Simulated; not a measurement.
# Bands by layer and vacuum level of bilayer ScHCl, part 2 of 4

Wanted: the bands by layer, the work function or ionisation potential, and valence spectra of bilayer ScHCl.

DFT, PBEsol, plane-wave PAW, default files, scalar-relativistic (the session's first sound run).

So far, work function, upper face (eV): step 3 (relaxation) 3.75.

**4. Bands by layer**

The main run: bands along the zone's path, each state's share in the top and middle regions, the DOS and the planar potential.

File input.yaml:

```yaml
crystal:
  lattice:
    - [3.4952533662, 0.0, 0.0]
    - [-1.7476266831, 3.0269782078, 0.0]
    - [0.0, 0.0, 29.9754633882]
  atoms:
    - { symbol: Cl, position: [0.0, 0.0, 0.7346577318] }
    - { symbol: Sc, position: [0.3333333333, 0.6666666667, 0.6822909628] }
    - { symbol: H, position: [0.6666666667, 0.3333333333, 0.6656743241] }
    - { symbol: H, position: [0.3333333333, 0.6666666667, 0.6162086705] }
    - { symbol: Sc, position: [0.6666666667, 0.3333333333, 0.5994703341] }
    - { symbol: Cl, position: [0.0, 0.0, 0.5473671014] }
    - { symbol: Cl, position: [0.3333333333, 0.6666666667, 0.4526328986] }
    - { symbol: Sc, position: [0.6666666667, 0.3333333333, 0.4005296659] }
    - { symbol: H, position: [0.0, 0.0, 0.3837913295] }
    - { symbol: H, position: [0.6666666667, 0.3333333333, 0.3343256759] }
    - { symbol: Sc, position: [0.0, 0.0, 0.3177090372] }
    - { symbol: Cl, position: [0.3333333333, 0.6666666667, 0.2653422682] }
kpoints:
  mp_grid: { grid: [12, 12, 1] }
scf:
  occupations: { method: fermi_dirac, width: 0.05 }
  n_extra_bands: 11
hamiltonian:
  xc: pbesol
  pseudopotentials: { kind: paw }
output:
  forces: true
  write_potential: true
  volumetric_format: []
  efg: { contact_densities: true }
  dos:
    projected: true
    de: 0.05
    e_range: [-30, 12]
    method: { smearing: { sigma: 0.15, scheme: gaussian } }
  eigenstates:
    kpoints:
      - [0.33333333, 0.33333333, 0.0]
      - [0.3125, 0.3125, 0.0]
      - [0.29166667, 0.29166667, 0.0]
      - [0.27083333, 0.27083333, 0.0]
      - [0.25, 0.25, 0.0]
      - [0.22916667, 0.22916667, 0.0]
      # [... 30 more points ...]
      - [0.375, 0.25, 0.0]
      - [0.35416667, 0.29166667, 0.0]
    e_range: [-8.0, 4.0]
    unfold:
      supercell_matrix: [[1, 0, 0], [0, 1, 0], [0, 0, 1]]
      layers:
        axis: 3
        edges: [0.1319, 0.359058, 0.406283, 0.593717, 0.640941, 0.868099]
```

Started as:

```bash
$ dft run input.yaml --threads 4 --pin off --max-ram 12288MiB --backend cpu --events-out ev --progress --plain --runs-dir out
```

Numbers of over 12 decimals in the logs are rounded to 6 here.

Output:

```text
[...]
Crystal: 12 atoms, lattice volume = 317.142 Å³
Basis set: ecut = 420 eV, 6203 PW (Γ), exchange–correlation on 48×48×432 points (8 copies of the dense FFT grid, shifted against one another)
Bands: 49, of which v1, the nominal top of the filled ones, is band 38 counted from 1 (37 counted from 0)
Symmetry: 12 space group operations
[...]
k-points: 19 of 144
[...]
SCF iter   1: F=—  HF=-12768.422366 eV  |F-HF|=—  |Δ(HF+E_count)|=         —  Δρ=4.36e-3  dr2=1.16e-1  ethr=1.77e-3  ⟨swp⟩=6.6  Hψ=3821  notcnv=0  defer=2
[...]
SCF iter   7: F=-12768.408023 eV  HF=-12768.408023 eV  |F-HF|=4.97e-8  |Δ(HF+E_count)|=   6.26e-7  Δρ=4.25e-6  dr2=7.04e-8  ethr=1.32e-10  ⟨swp⟩=16.1  Hψ=7608  notcnv=0
SCF 1 converged in 7 iterations: F = -12768.408023 eV  dr2 = 7.04e-8
[...]
SCF converged after 7 iterations
Free energy (F): -12768.408023 eV
[...]
Internal energy: -12768.388469 eV  (E = F + TS)
E sigma→0 (E₀):  -12768.398246 eV
Entropy (-TS):   -0.019554 eV (-1.630 meV/atom)
Fermi energy:    3.488353 eV
[...]
--- Forces (eV/Å), atoms counted from 1 ---
  atom   1  Cl     0.00000000     0.00000000     0.05960841
  atom   2  Sc     0.00000000    -0.00000000     0.04302300
  atom   3  H      0.00000000     0.00000000     0.00440095
  atom   4  H     -0.00000000    -0.00000000    -0.02085428
  atom   5  Sc     0.00000000     0.00000000     0.03654658
  atom   6  Cl    -0.00000000    -0.00000000     0.01834686
  atom   7  Cl    -0.00000000     0.00000000    -0.01834686
  atom   8  Sc    -0.00000000    -0.00000000    -0.03654658
  atom   9  H      0.00000000     0.00000000     0.02085428
  atom  10  H     -0.00000000    -0.00000000    -0.00440095
  atom  11  Sc    -0.00000000     0.00000000    -0.04302300
  atom  12  Cl     0.00000000    -0.00000000    -0.05960841
  max |Σ_I F_I| component: 6.94e-18 eV/Å
--- PAW observables at the nuclei: V_zz in 10²¹ V/m², potentials from the cell's mean, atoms counted from 1 ---
  atom   1  Cl V_zz =    -0.121900   η = 0.0000   by run symmetry: allowed
            electrostatic potential = -1770.051663 V   contact ρ = 24017.458384 e/Å³
  atom   2  Sc V_zz =    -0.805671   η = 0.0000   by run symmetry: allowed
            electrostatic potential = -2361.384476 V   contact ρ = 48423.984636 e/Å³
  atom   3  H  V_zz =    +0.109734   η = 0.0000   by run symmetry: allowed
            electrostatic potential = -36.703187 V   contact ρ = 2.861623 e/Å³
  atom   4  H  V_zz =    +0.118070   η = 0.0000   by run symmetry: allowed
            electrostatic potential = -36.703088 V   contact ρ = 2.862515 e/Å³
  atom   5  Sc V_zz =    -0.793301   η = 0.0000   by run symmetry: allowed
            electrostatic potential = -2361.388345 V   contact ρ = 48423.960884 e/Å³
  atom   6  Cl V_zz =    -0.272426   η = 0.0000   by run symmetry: allowed
            electrostatic potential = -1770.021374 V   contact ρ = 24017.661565 e/Å³
  atom   7  Cl V_zz =    -0.272426   η = 0.0000   by run symmetry: allowed
            electrostatic potential = -1770.021374 V   contact ρ = 24017.661565 e/Å³
  atom   8  Sc V_zz =    -0.793301   η = 0.0000   by run symmetry: allowed
            electrostatic potential = -2361.388345 V   contact ρ = 48423.960884 e/Å³
  atom   9  H  V_zz =    +0.118070   η = 0.0000   by run symmetry: allowed
            electrostatic potential = -36.703088 V   contact ρ = 2.862515 e/Å³
  atom  10  H  V_zz =    +0.109734   η = 0.0000   by run symmetry: allowed
            electrostatic potential = -36.703187 V   contact ρ = 2.861623 e/Å³
  atom  11  Sc V_zz =    -0.805671   η = 0.0000   by run symmetry: allowed
            electrostatic potential = -2361.384476 V   contact ρ = 48423.984636 e/Å³
  atom  12  Cl V_zz =    -0.121900   η = 0.0000   by run symmetry: allowed
            electrostatic potential = -1770.051663 V   contact ρ = 24017.458384 e/Å³
--- Band table (eV; the first three rows and the last of 19) ---
  k-point 0: bands = [... 34 lower, -0.6230, -0.1881, 3.8214, 3.8214, 3.8251, 3.8251, 4.0818, 4.1318, ... 7 higher]
  k-point 1: bands = [... 34 lower, -0.5557, -0.2560, 3.5607, 3.5695, 3.8017, 3.8152, 4.1145, 4.1603, ... 7 higher]
  k-point 2: bands = [... 34 lower, -0.6528, -0.5137, 3.0659, 3.0830, 3.8329, 3.8452, 4.0934, 4.1346, ... 7 higher]
  k-point 18: bands = [... 34 lower, -1.8255, -1.8255, 1.9025, 1.9025, 4.6508, 4.6563, 4.6571, 4.6571, ... 7 higher]
```

Elapsed: 9.2 s, on 4 threads of Intel Xeon Platinum 8488C (Sapphire Rapids), shared host; peak memory 0.99 GiB; 35 s of CPU time.

Numbers from this step:

- free energy: -12768.4080 eV
- energy at zero smearing: -12768.3982 eV
- zero of energy: Fermi level
- share of occupied states in no projected shell: 0.0056 of the occupied states in the window
- DOS at the Fermi level: 2.362 states/eV/cell

A(k,E), total over k along the path and E. Zero: Fermi level.

Values in eV⁻¹, 12 rows by 16 columns, each cell a mean:
```
4.6 5.9 7.5 8.8 8.2 8.6 8.3 8.5 8.2 4.3 2.5 2.6 2.4 2.7 4.5 4.7
0.1 0.2 0.3 0.5 2.2 4.8 5.3 5.3 3.9 3.3 2.9 2.6 2.5 2.5 0.9 0.1
0.1 0.1 0.2 1.0 2.4 0.8 0.2 0.2 1.8 2.3 0.4 0.2 0.2 0.2 0.1 0.1
2.1 2.4 2.6 1.7 0.2 0.1 0.1 0.1 0.1 0.5 2.3 2.4 2.2 2.3 2.2 2.1
0.2 0.2 0.1 0.1 0.1 0.1 0.1 0.1 0.1 0.1 0.1 0.2 0.4 0.3 0.3 0.2
0.1 0.1 0.1 0.1 0.1 0.1 0.1 0.1 0.1 0.1 0.1 0.1 0.1 0.1 0.1 0.1
0.1 0.1 0.1 0.1 0.4 1.7 1.5 1.7 1.2 0.2 0.1 0.1 0.1 0.1 0.1 0.1
0.2 0.2 0.4 2.6 4.4 4.7 5.2 5.0 4.4 3.6 1.4 0.3 0.2 0.2 0.2 0.2
5.4 5.6 6.9 7.3 6.0 7.9 8.7 8.4 6.9 6.7 9.0 9.8 9.5 7.6 5.1 5.3
6.8 8.7 7.2 4.1 4.5 1.7 0.4 0.8 3.1 4.1 3.5 4.7 6.0 8.0 9.6 7.0
7.4 3.7 3.9 4.1 2.7 1.4 1.1 1.2 1.8 3.6 4.2 1.6 0.4 0.6 2.6 7.3
1.1 2.6 2.7 2.4 0.9 1.4 1.5 1.5 1.0 1.4 2.8 4.5 4.8 4.8 3.5 1.2
```
Columns: k along the path (Å⁻¹) from 0 to 2.84; rows upwards: E (eV) from -7.7 to 1.19.

A(k,E), top over k along the path and E. Zero: Fermi level.

Ten even steps from '0' (0.0 eV⁻¹) to '9' (4.7 eV⁻¹), each cell a mean:
```
444553444443234543000001111344
000013444334554323322211101200
000000001234443221222100121000
000000000110001200000011100000
000000002000000011000000000000
000000110000000000210000000000
111221000000000000012111111111
000000000000000000000011111000
000000000000000000000000000000
000000000000000000000000000000
000000000000000000000000000000
000000000000000000000000000000
000000000111011100000000000000
000000012111110112000000000000
000001333568986543320000000000
112344443233124224578765432111
764344101311001320001245687667
125752233100000023112444335521
431113420000000001332000000134
433222111110000111121000000134
012210000111111100001222233310
000001210000000000122111110000
```
Columns: k along the path (Å⁻¹) from 0 to 2.84; rows upwards: E (eV) from -7.7 to 1.19.

A(k,E), middle over k along the path and E. Zero: Fermi level.

Ten even steps from '_' (0.0 eV⁻¹) to '@' (7.0 eV⁻¹), each cell a mean:
```
::::::----::::::::::::......::::::..________________....::::
________..::::::::..::::--::::..............________....____
__________________....::::::......__......________..________
______________________________..____________....____________
____________________________________________________________
____________________________________________________________
____________________________________________________________
____________________________________________________________
____________________________________________________________
____________________________________________________________
____________________________________________________________
____________________________________________________________
__________________......__......____________________________
______________....______________....________________________
__________..::::--==**##@@%%**++==--::..____________________
......::--::--++++++++======++++==++******++======--::......
========++**==::--::....__....::--......--========++========
::--==++--..........__________..............--====++**++--::
------::......::..________________::..__....__________::----
++--::::--==--::....____________..::====::____________..--++
::----::..________................______..::::::::::--==--::
__________....______________________....::::--------::______
```
Columns: k along the path (Å⁻¹) from 0 to 2.84; rows upwards: E (eV) from -7.7 to 1.19.

Peaks of A(k,E) at the labelled points: for each region the eleven nearest the zero at most, each over 6 % of that point's highest, and the highest may be left out; weight and spread sum the levels within three half widths or 0.3 eV, so near peaks share levels. Peaks of the spectral function, the first 40 of 76 rows:

```
point  weight on  E (eV)  A (1/eV)  weight near the peak  rms spread of levels (eV)
    K      total   -6.88     14.89                     4                      0.058
    K      total   -6.78     14.43                     5                       0.12
    K      total   -6.56     8.199                     5                      0.188
    K      total   -6.36     14.21                     4                      0.126
    K      total   -6.22     8.195                     3                      0.071
    K      total   -5.66     19.11                     5                      0.113
    K      total   -5.32     21.14                     4                      0.031
    K      total   -1.58     12.59                     2                          0
    K      total    1.16     25.24                     4                      0.003
    K        top   -6.78     5.316                 1.032                      0.075
    K        top   -6.56     1.445                  1.87                      0.202
    K        top   -6.36     5.745                 1.073                       0.08
    K        top   -5.64      5.99                 1.482                      0.119
    K        top   -5.34     4.714                 1.762                       0.14
    K        top   -1.58     3.139                 0.499                          0
    K        top    1.16      6.36                 1.002                      0.003
    K     middle    -6.9     10.77                 1.869                      0.033
    K     middle   -6.56     5.072                 1.083                      0.123
    K     middle   -6.36     1.845                 1.671                       0.17
    K     middle   -6.22     5.314                 0.941                      0.053
    K     middle    -5.7     8.318                 1.472                      0.025
    K     middle   -5.32     5.703                 0.941                      0.022
    K     middle   -1.58     1.474                 0.233                          0
    K     middle    1.16     5.634                 0.901                      0.001
    Γ      total   -7.32      6.47                     1                          0
    Γ      total   -6.96     6.524                     1                          0
    Γ      total   -5.32     6.667                     1                          0
    Γ      total   -4.76     41.36                     9                       0.05
    Γ      total   -4.12     6.607                     1                          0
    Γ      total   -3.68     6.554                     1                          0
    Γ      total    0.34     25.92                     5                      0.103
    Γ      total    0.62     12.86                    10                       0.21
    Γ      total     0.8      24.1                     6                      0.089
    Γ        top   -7.32     1.801                 0.279                          0
    Γ        top   -6.96     1.558                 0.238                          0
    Γ        top   -5.32     1.392                 0.207                          0
    Γ        top   -4.76     13.22                 2.326                      0.021
    Γ        top   -4.12      2.04                 0.313                          0
    Γ        top   -3.68     1.093                 0.163                          0
    Γ        top    0.34     6.441                 1.249                      0.104
```

The DOS has structure finer than the step of the table below, so its rows give means over 1 eV, whole bins alone (the curve runs from -30.0 to 0.925 eV). Peaks (eV: height): total -29.0: 61.7, -17.3: 16.6, -5.2: 19.9; Cl 3p -6.9: 5.83, -5.7: 11.2, -5.2: 12.8; Sc 3d -5.3: 3.27, -1.6: 5.24; H 1s -7.5: 1.75, -5.3: 3.89; Sc 4s -17.5: 0.747, -7.5: 1.16, -1.5: 0.221.

* holds the states left over by the projection beside any projected weight of its own. The DOS by E, zero at the Fermi level; means over each step; 7 of 8 lines; values in states/eV/cell:

```
E (eV)    total    Cl 3p   Sc 3d     H 1s    Sc 4s   Sc 4p*    Cl 3s
   -29     24.0   0.0863  0.0400    0.137   0.0385        0   0.0388
   -28   0.0196   5.0e-5  1.9e-5   5.6e-6   1.3e-5        0        0
   -27        0        0       0        0        0        0        0
   -26        0        0       0        0        0        0        0
   -25        0        0       0        0        0        0        0
   -24        0        0       0        0        0        0        0
   -23        0        0       0        0        0        0        0
   -22        0        0       0        0        0        0        0
   -21        0        0       0        0        0        0        0
   -20        0        0       0        0        0        0        0
   -19        0        0       0        0        0        0        0
   -18     1.46  0.00481  0.0270  0.00198    0.163   0.0116     1.25
   -17     6.54   0.0218   0.273  0.00754    0.244   0.0487     5.94
   -16        0        0       0        0        0        0        0
   -15        0        0       0        0        0        0        0
   -14        0        0       0        0        0        0        0
   -13        0        0       0        0        0        0        0
   -12        0        0       0        0        0        0        0
   -11        0        0       0        0        0        0        0
   -10        0        0       0        0        0        0        0
    -9   0.0160  0.00414  4.3e-4  0.00569  0.00476   1.9e-4   7.7e-4
    -8     2.03    0.648   0.142    0.657    0.493   0.0328   0.0579
    -7     6.21     4.07   0.680    0.869    0.457   0.0878   0.0485
    -6     9.81     7.48    1.15    0.788    0.194    0.135   0.0626
    -5     12.8     8.45    1.95     2.14   0.0722    0.174   0.0277
    -4     1.12    0.550   0.238    0.316  0.00287  0.00909  0.00233
    -3  0.00337  0.00183  5.5e-4   9.6e-4   6.6e-6   2.1e-5        0
    -2     1.27   0.0722    1.07  0.00366   0.0443   0.0783  0.00224
    -1     2.24   0.0983    1.93   0.0166   0.0821    0.108  0.00209
     0     3.24   0.0842    3.01  0.00343   0.0108    0.117  0.00771
```

Simulated valence spectra by photon energy, shown to 13 eV, since a deeper line would dwarf them at some energies; the 100 % can be that line's tail at the edge; this run's widths, added to any smearing of the DOS itself: Gaussian 0.45 eV, Lorentzian 0.2 eV. Table of intensity by binding energy, zero at the Fermi level; values in % of the maximum within 13 eV:

```
binding energy (eV)  21.2 eV  150 eV  1486.7 eV  5414.7 eV
                 -1    0.418   0.497      0.280      0.326
                  0     4.71    5.76       1.31       1.02
                  1     14.0    17.1       4.02       3.49
                  2     6.38    7.72       2.31       2.18
                  3     1.62    1.72       1.44       1.53
                  4     10.6    10.1       9.21       9.15
                  5     86.2    86.4       85.9       84.8
                  6     68.2    73.0       76.6       79.9
                  7     40.0    40.7       45.6       52.0
                  8     9.09    7.82       11.1       20.3
                  9     1.06    1.07       1.38       2.10
                 10    0.473   0.534      0.729       1.14
                 11    0.288   0.367      0.580       1.04
                 12        -   0.298      0.568       1.17
```

Maxima picked by a test of local sharpness, so broad peaks and shoulders can be missing; peaks within 0.45 eV of a curve's cut are left out. Valence peaks, by row:

```
photon energy (eV)  binding energy (eV)  height (% of the maximum within 13 eV)  main shell  its share (%)
              21.2                  6.9                                    40.8       Cl 3p          77.41
              21.2                 5.25                                     100       Cl 3p          70.85
              21.2                 1.45                                   24.31       Sc 3d          92.84
               150                28.95                                   420.6       Sc 3p          99.57
               150                17.25                                   61.01       Cl 3s          93.01
               150                  6.9                                   41.71       Cl 3p          81.19
               150                 5.25                                     100       Cl 3p          76.67
               150                 1.45                                   29.71       Sc 3d          93.33
              1487                28.95                                    1088       Sc 3p          99.73
              1487                 17.3                                   258.1       Cl 3s          98.77
              1487                  6.9                                   46.64       Cl 3p          90.45
              1487                  5.3                                     100       Cl 3p          94.37
              1487                 1.45                                   7.216       Sc 3d           56.4
              5415                28.95                                    1356       Sc 3p          99.51
              5415                 17.3                                   788.1       Cl 3s          98.96
              5415                  6.9                                   52.53       Cl 3p          78.29
              5415                 5.35                                     100       Cl 3p          91.67
              5415                 1.45                                    6.41       Sc 4s          35.35
```

The planar mean, electrostatic potential oscillates, so the rows of the table below give means over windows of 2.08 Å about each position, cut where the curve ends. Its maxima inside the range that stand out by 2 % of the span (Å: eV): 8.7: -5.36, 10.8: -0.306, 12.8: -5.50, 15.0: 3.07, 17.2: -5.50, 19.2: -0.306, 21.2: -5.36. Its minima: 8.0: -8.71, 9.6: -12.8, 11.9: -12.8, 13.5: -8.76, 16.5: -8.76, 18.0: -12.8, 20.4: -12.8, 21.9: -8.71.

From the Fermi level. Table of planar mean, electrostatic potential by z; means over each step:

z (Å), planar mean, electrostatic potential (eV) and a bar from the least value:
```
     1.04        3.7 ##############################
     3.12        3.7 ##############################
     5.20        3.7 ##############################
     7.28       -2.0 ################
     9.36       -8.5 #
    11.44       -6.7 #####
    13.52       -5.4 ########
    15.60       -1.5 #################
    17.68       -8.8 
    19.76       -6.3 ######
    21.84       -6.0 #######
    23.92        3.4 #############################
    26.00        3.7 ##############################
    28.08        3.7 ##############################
```

(Part 2 of 4 ends here.)

[Logs are printed without paths, hosts, clocks, repeated set-up lines and the standing remarks that a program may print on its own settings, such as how far it seeks lower states.]

[Hosts, paths, dates, database ids (printed as entryN), source tags and the programs' standing remarks are cut or masked in the printed files.]

[Maps of the electrostatic potential energy from the program leave out the sawtooth potential of an applied field or a dipole correction, so their vacuum need not be flat; work functions include it.]
